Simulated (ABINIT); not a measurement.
# Light absorbed by a 40 nm film of cubic boron phosphide just above its computed direct edge: ray sum and interference

## Problem

A smooth film of zincblende boron phosphide, BP, lies on a thick transparent substrate and is lit from air at normal incidence. The designer of a thin ultraviolet detector needs to know how much of the light the film absorbs, and whether rays suffice to find out. The photon energy lies somewhat above the direct edge computed for the crystal. Reflection from the far side of the substrate is ignored.

The dielectric function is a computed one. Starting structures of one or more of the runs came from the Crystallography Open Database.

| quantity | symbol | value | unit | origin |
| --- | --- | --- | --- | --- |
| origin of the cell | $\text{cell}$ | measured (diffraction) | – | structure |
| k-point mesh of the calculation | $\mathbf{k}$ | 13×13×13 | – | setting of the run |
| Lorentzian broadening of the spectrum | $\eta$ | 0.05 | eV | setting of the run |
| least direct gap | $E_g^{dir}$ | 3.407 | eV | computed [1] |
| photon energy | $E$ | 3.905 | eV | chosen condition |
| ε₁ at that energy | $\varepsilon_1$ | 12.97 | – | computed [2] |
| ε₂ at that energy | $\varepsilon_2$ | 5.968 | – | computed [2] |
| film thickness | $d$ | 40 | nm | chosen condition |
| refractive index of the substrate | $n_s$ | 1.45 | – | chosen condition |

[1] Computed: ABINIT 10.8.3, DFT, PBE, plane waves with norm-conserving potentials (PseudoDojo), scalar-relativistic, ground state, bands on a dense mesh and velocity matrix elements.

[2] Computed: ABINIT 10.8.3, DFT, PBE, plane waves with norm-conserving potentials (PseudoDojo), scalar-relativistic, independent-particle linear optical response without local fields.

Constants: $hc$ = 1239.8 eV nm.

(a) Find the refractive index, the extinction coefficient and the absorption depth.

(b) Find the absorbed share for a single pass, and for all passes added as intensities.

(c) Which quarter-wave coating would cancel the reflection of the front face?

(d) Add amplitudes in place of intensities. How much does the absorbed share change?

## The wave inside the crystal

For a field of frequency $\omega$ travelling along $z$, Maxwell's equations give

$$\frac{d^2E}{dz^2}+\left(\frac{2\pi}{\lambda}\right)^2\varepsilon E=0,\qquad E=E_0\,e^{i(2\pi Nz/\lambda-\omega t)},\qquad N^2=\varepsilon ,$$

with $\lambda$ the wavelength in vacuum. Writing $N=n+i\kappa$ and separating real and imaginary parts gives $n^2-\kappa^2=\varepsilon_1$ and $2n\kappa=\varepsilon_2$. Since also $n^2+\kappa^2=|\varepsilon|$,

$$n=\sqrt{\frac{|\varepsilon|+\varepsilon_1}{2}},\qquad \kappa=\frac{\varepsilon_2}{2n}.$$

The numbers are

$$\lambda=\frac{hc}{E}=\frac{1239.8\ \text{eV nm}}{3.905\ \text{eV}}=317.5\ \text{nm},\qquad |\varepsilon|=\sqrt{12.97^2+5.968^2}=14.28,$$

$$n=\sqrt{\frac{14.28+12.97}{2}}=3.691,\qquad \kappa=\frac{5.968}{2\times3.691}=0.8085 .$$

The intensity follows $|E|^2\propto e^{-4\pi\kappa z/\lambda}$, so that, with $1\ \text{nm}^{-1}=10^7\ \text{cm}^{-1}$,

$$\alpha=\frac{4\pi\kappa}{\lambda}=\frac{4\pi\times0.8085}{317.5}\times10^7=3.20\times10^{5}\ \text{cm}^{-1}.$$

The absorption depth $1/\alpha$ is about 31 nm, somewhat less than the film thickness. One pass transmits

$$\tau=e^{-\alpha d}=\exp\left(-3.20\times10^{5}\times40\times10^{-7}\right)=0.278 .$$

## Reflection at the two faces

At a boundary the tangential electric field and the magnetic field, which is proportional to $NE$, are continuous:

$$1+r=t,\qquad N_1(1-r)=N_2t\quad\Rightarrow\quad r=\frac{N_1-N_2}{N_1+N_2}.$$

With $R=|r|^2$, the front and back faces have

$$R_1=\frac{(n-1)^2+\kappa^2}{(n+1)^2+\kappa^2}=\frac{7.895}{22.66}=0.348,$$

$$R_2=\frac{(n-n_s)^2+\kappa^2}{(n+n_s)^2+\kappa^2}=\frac{5.676}{27.08}=0.210 .$$

## Adding intensities

A share $1-R_1$ enters. The first pass absorbs the fraction $1-\tau$ of it, which alone gives

$$A_1=(1-R_1)(1-\tau)=(1-0.348)(1-0.278)=0.471 .$$

The back face returns $R_2\tau$, of which the way back absorbs $R_2\tau(1-\tau)$. The front face then sends $R_1R_2\tau^2$ into the next round trip. Summing the geometric series,

$$A=(1-R_1)(1-\tau)(1+R_2\tau)\sum_{m=0}^{\infty}(R_1R_2\tau^2)^m=\frac{(1-R_1)(1-\tau)(1+R_2\tau)}{1-R_1R_2\tau^2}.$$

$$A=\frac{0.4982}{0.9944}=0.501 .$$

Two approximations enter here. The phases of the waves are dropped, and each face is taken to pass exactly $1-R$ of the light that meets it from inside. The latter holds strictly only without absorption, because opposite waves in an absorbing medium have a mixed term in their energy flux.

## Adding amplitudes, and the coating

Let a layer have face amplitudes $r_1$ and $r_2$, and let $p$ be the factor gained in one round trip. From inside, the front face reflects $-r_1$, and the product of its two transmission amplitudes is $(1+r_1)(1-r_1)$. The reflected waves add up to

$$r=r_1+(1-r_1^2)\,r_2p\sum_{m=0}^{\infty}(-r_1r_2p)^m=\frac{r_1+r_2p}{1+r_1r_2p},$$

which is Airy's formula.

Apply it first to a lossless coating of index $n_c$ on thick BP. A quarter-wave layer has $p=-1$, so the reflection vanishes if $r_1=r_2$:

$$\frac{1-n_c}{1+n_c}=\frac{n_c-N}{n_c+N}\quad\Rightarrow\quad n_c^2=N .$$

A real $n_c$ can meet this only if $\kappa$ is neglected. Then

$$n_c=\sqrt{3.691}=1.92,\qquad d_c=\frac{\lambda}{4n_c}=\frac{317.5}{4\times1.92}=41.3\ \text{nm}.$$

Putting $n_c^2=n$ back with the full $N$ leaves a reflectivity $\kappa^2/(4n^2+\kappa^2)$, about 1 %. The coating therefore nearly cancels the front reflection, but it does not remove light returning from the back of a thin film.

## The bare film with phases kept

The optical thickness in half wavelengths is

$$\frac{2nd}{\lambda}=\frac{2\times3.691\times40}{317.5}=0.930 .$$

The round-trip factor $p=e^{4\pi iNd/\lambda}$ thus has modulus $\tau$ and phase $2\pi\times0.930$. Multiplying numerator and denominator of each face amplitude by the conjugate denominator gives

$$r_1=\frac{1-|\varepsilon|-2i\kappa}{22.66},\qquad r_2=\frac{|\varepsilon|-n_s^2+2i\kappa n_s}{27.08}.$$

The transmitted amplitudes form the same kind of series, with sum $t_1t_2\sqrt p/(1+r_1r_2p)$, where $t_1=1+r_1$ and $t_2=1+r_2$. The energy flux in the substrate carries a further factor $n_s$:

$$R=\left|\frac{r_1+r_2p}{1+r_1r_2p}\right|^2,\qquad T=\frac{n_s|t_1t_2|^2|p|}{|1+r_1r_2p|^2}.$$

In the last row of the table the two columns hold the real quantities $R$ and $T$.

amplitudes for the coherent sum: r = (r₁ + r₂p)/(1 + r₁r₂p), with R = ∣r∣², T = n_s∣t₁t₂∣²∣p∣/∣1 + r₁r₂p∣², t₁ = 1 + r₁, t₂ = 1 + r₂ (from n, κ, d and λ above):

| quantity | real part | imaginary part |
| --- | --- | --- |
| r₁ = (1 − N)/(1 + N) | −0.586 | −0.0714 |
| r₂ = (N − n_s)/(N + n_s) | 0.450 | 0.0866 |
| p = exp(4πiNd/λ) | 0.252 | −0.118 |
| R and T of the film | 0.262 | 0.175 |

The absorbed share is what remains: $1-0.262-0.175=0.563$.

| step | symbol | value | unit |
| --- | --- | --- | --- |
| wavelength | $\lambda$ | 317.5 | nm |
| modulus of ε | $∣\varepsilon∣$ | 14.28 | – |
| refractive index | $n$ | 3.691 | – |
| extinction coefficient | $\kappa$ | 0.8085 | – |
| absorption coefficient | $\alpha$ | 3.20×10⁵ | 1/cm |
| transmission of one pass | $\tau$ | 0.278 | – |
| reflectivity of the front face | $R_1$ | 0.348 | – |
| reflectivity of the back face | $R_2$ | 0.210 | – |
| absorbed share, single pass | $A_1$ | 0.471 | – |
| absorbed share, all passes added as intensities | $A$ | 0.501 | – |
| index of the ideal coating | $n_c$ | 1.92 | – |
| its thickness | $d_c$ | 41.3 | nm |
| optical thickness of the film in half wavelengths | $2nd/\lambda$ | 0.930 | – |

| quantity | estimate | reference | unit | estimate less reference |
| --- | --- | --- | --- | --- |
| absorbed share, all passes | 0.501 | 0.563 (a) | – | −0.0620 (−11.0 %) |
| absorbed share, single pass | 0.471 | 0.563 (a) | – | −0.0920 (−16.3 %) |
| front-face reflectivity, against the reflectance of the whole film | 0.348 | 0.262 (a) | – | +0.0860 (+33 %) |

(a) Exact coherent solution for the same film (Airy's formula with the complex index).

## What interference changes, and what the constants leave open

The reference is the exact solution for a smooth, parallel film with the same optical constants. It tests the addition of rays, not the description of BP. The ray sum is too low by 0.062, or 11 %. The single-pass value is low by 0.092, of which 0.030 is the neglect of later passes.

The main cause is shown by the amplitudes. The film is nearly half a wavelength thick optically, so $r_2p$, roughly $+0.12$ in its real part, opposes $r_1$. Reflection falls by about 0.09 from the ray value for the whole film; about 0.06 of this goes into absorption and 0.03 into transmission. The mixed flux term cannot explain the shortfall. Averaging $R$ and $T$ over the phase of $p$ at fixed $\tau$ keeps that term but removes the interference between passes, and the absorbed share then lies below the ray sum, by less than 0.01. Near an odd number of quarter wavelengths the two reflections add, and the ray sum would err the other way.

Rays become adequate when the optical thickness of the film exceeds the coherence length of the light, or varies enough across the film to average over a fringe. Here the round trip is only about one wavelength long, so even broadband light needs the coherent sum.

For a real BP film the optical constants are the larger doubt. The photon lies only about 0.5 eV above the computed direct edge, and PBE commonly places such edges too low by an amount of that size or more. At this photon energy the real crystal may therefore still be below its direct edge. It would then absorb mainly by the weak phonon-assisted transitions across its smaller indirect gap, which the calculation omits, and the absorbed share could be far below either sum. On a finite k-point mesh, $\varepsilon$ at a single energy near the edge also depends on the sampling and the broadening. Both sums use the same constants, so their comparison is not affected. The 11 % is thus the error of ray optics for a film with these constants, while the absorbed share itself is not a safe prediction for BP at this wavelength.

Measured cost of this study's runs, whether or not they are used above (ABINIT, PBE, BP, 2 atoms, k-mesh 13×13×13, cutoff 70 Ry), on shared hosts:

| run | hardware | wall time |
| --- | --- | --- |
| SCF | 4 MPI ranks of AMD EPYC 9R45 (Zen 5) | 13 s |
| optical spectrum | 4 threads of AMD EPYC 9R45 (Zen 5) | 0.65 s |

Each time is that of one step. Some steps read the files of earlier runs, which need not all be listed here.
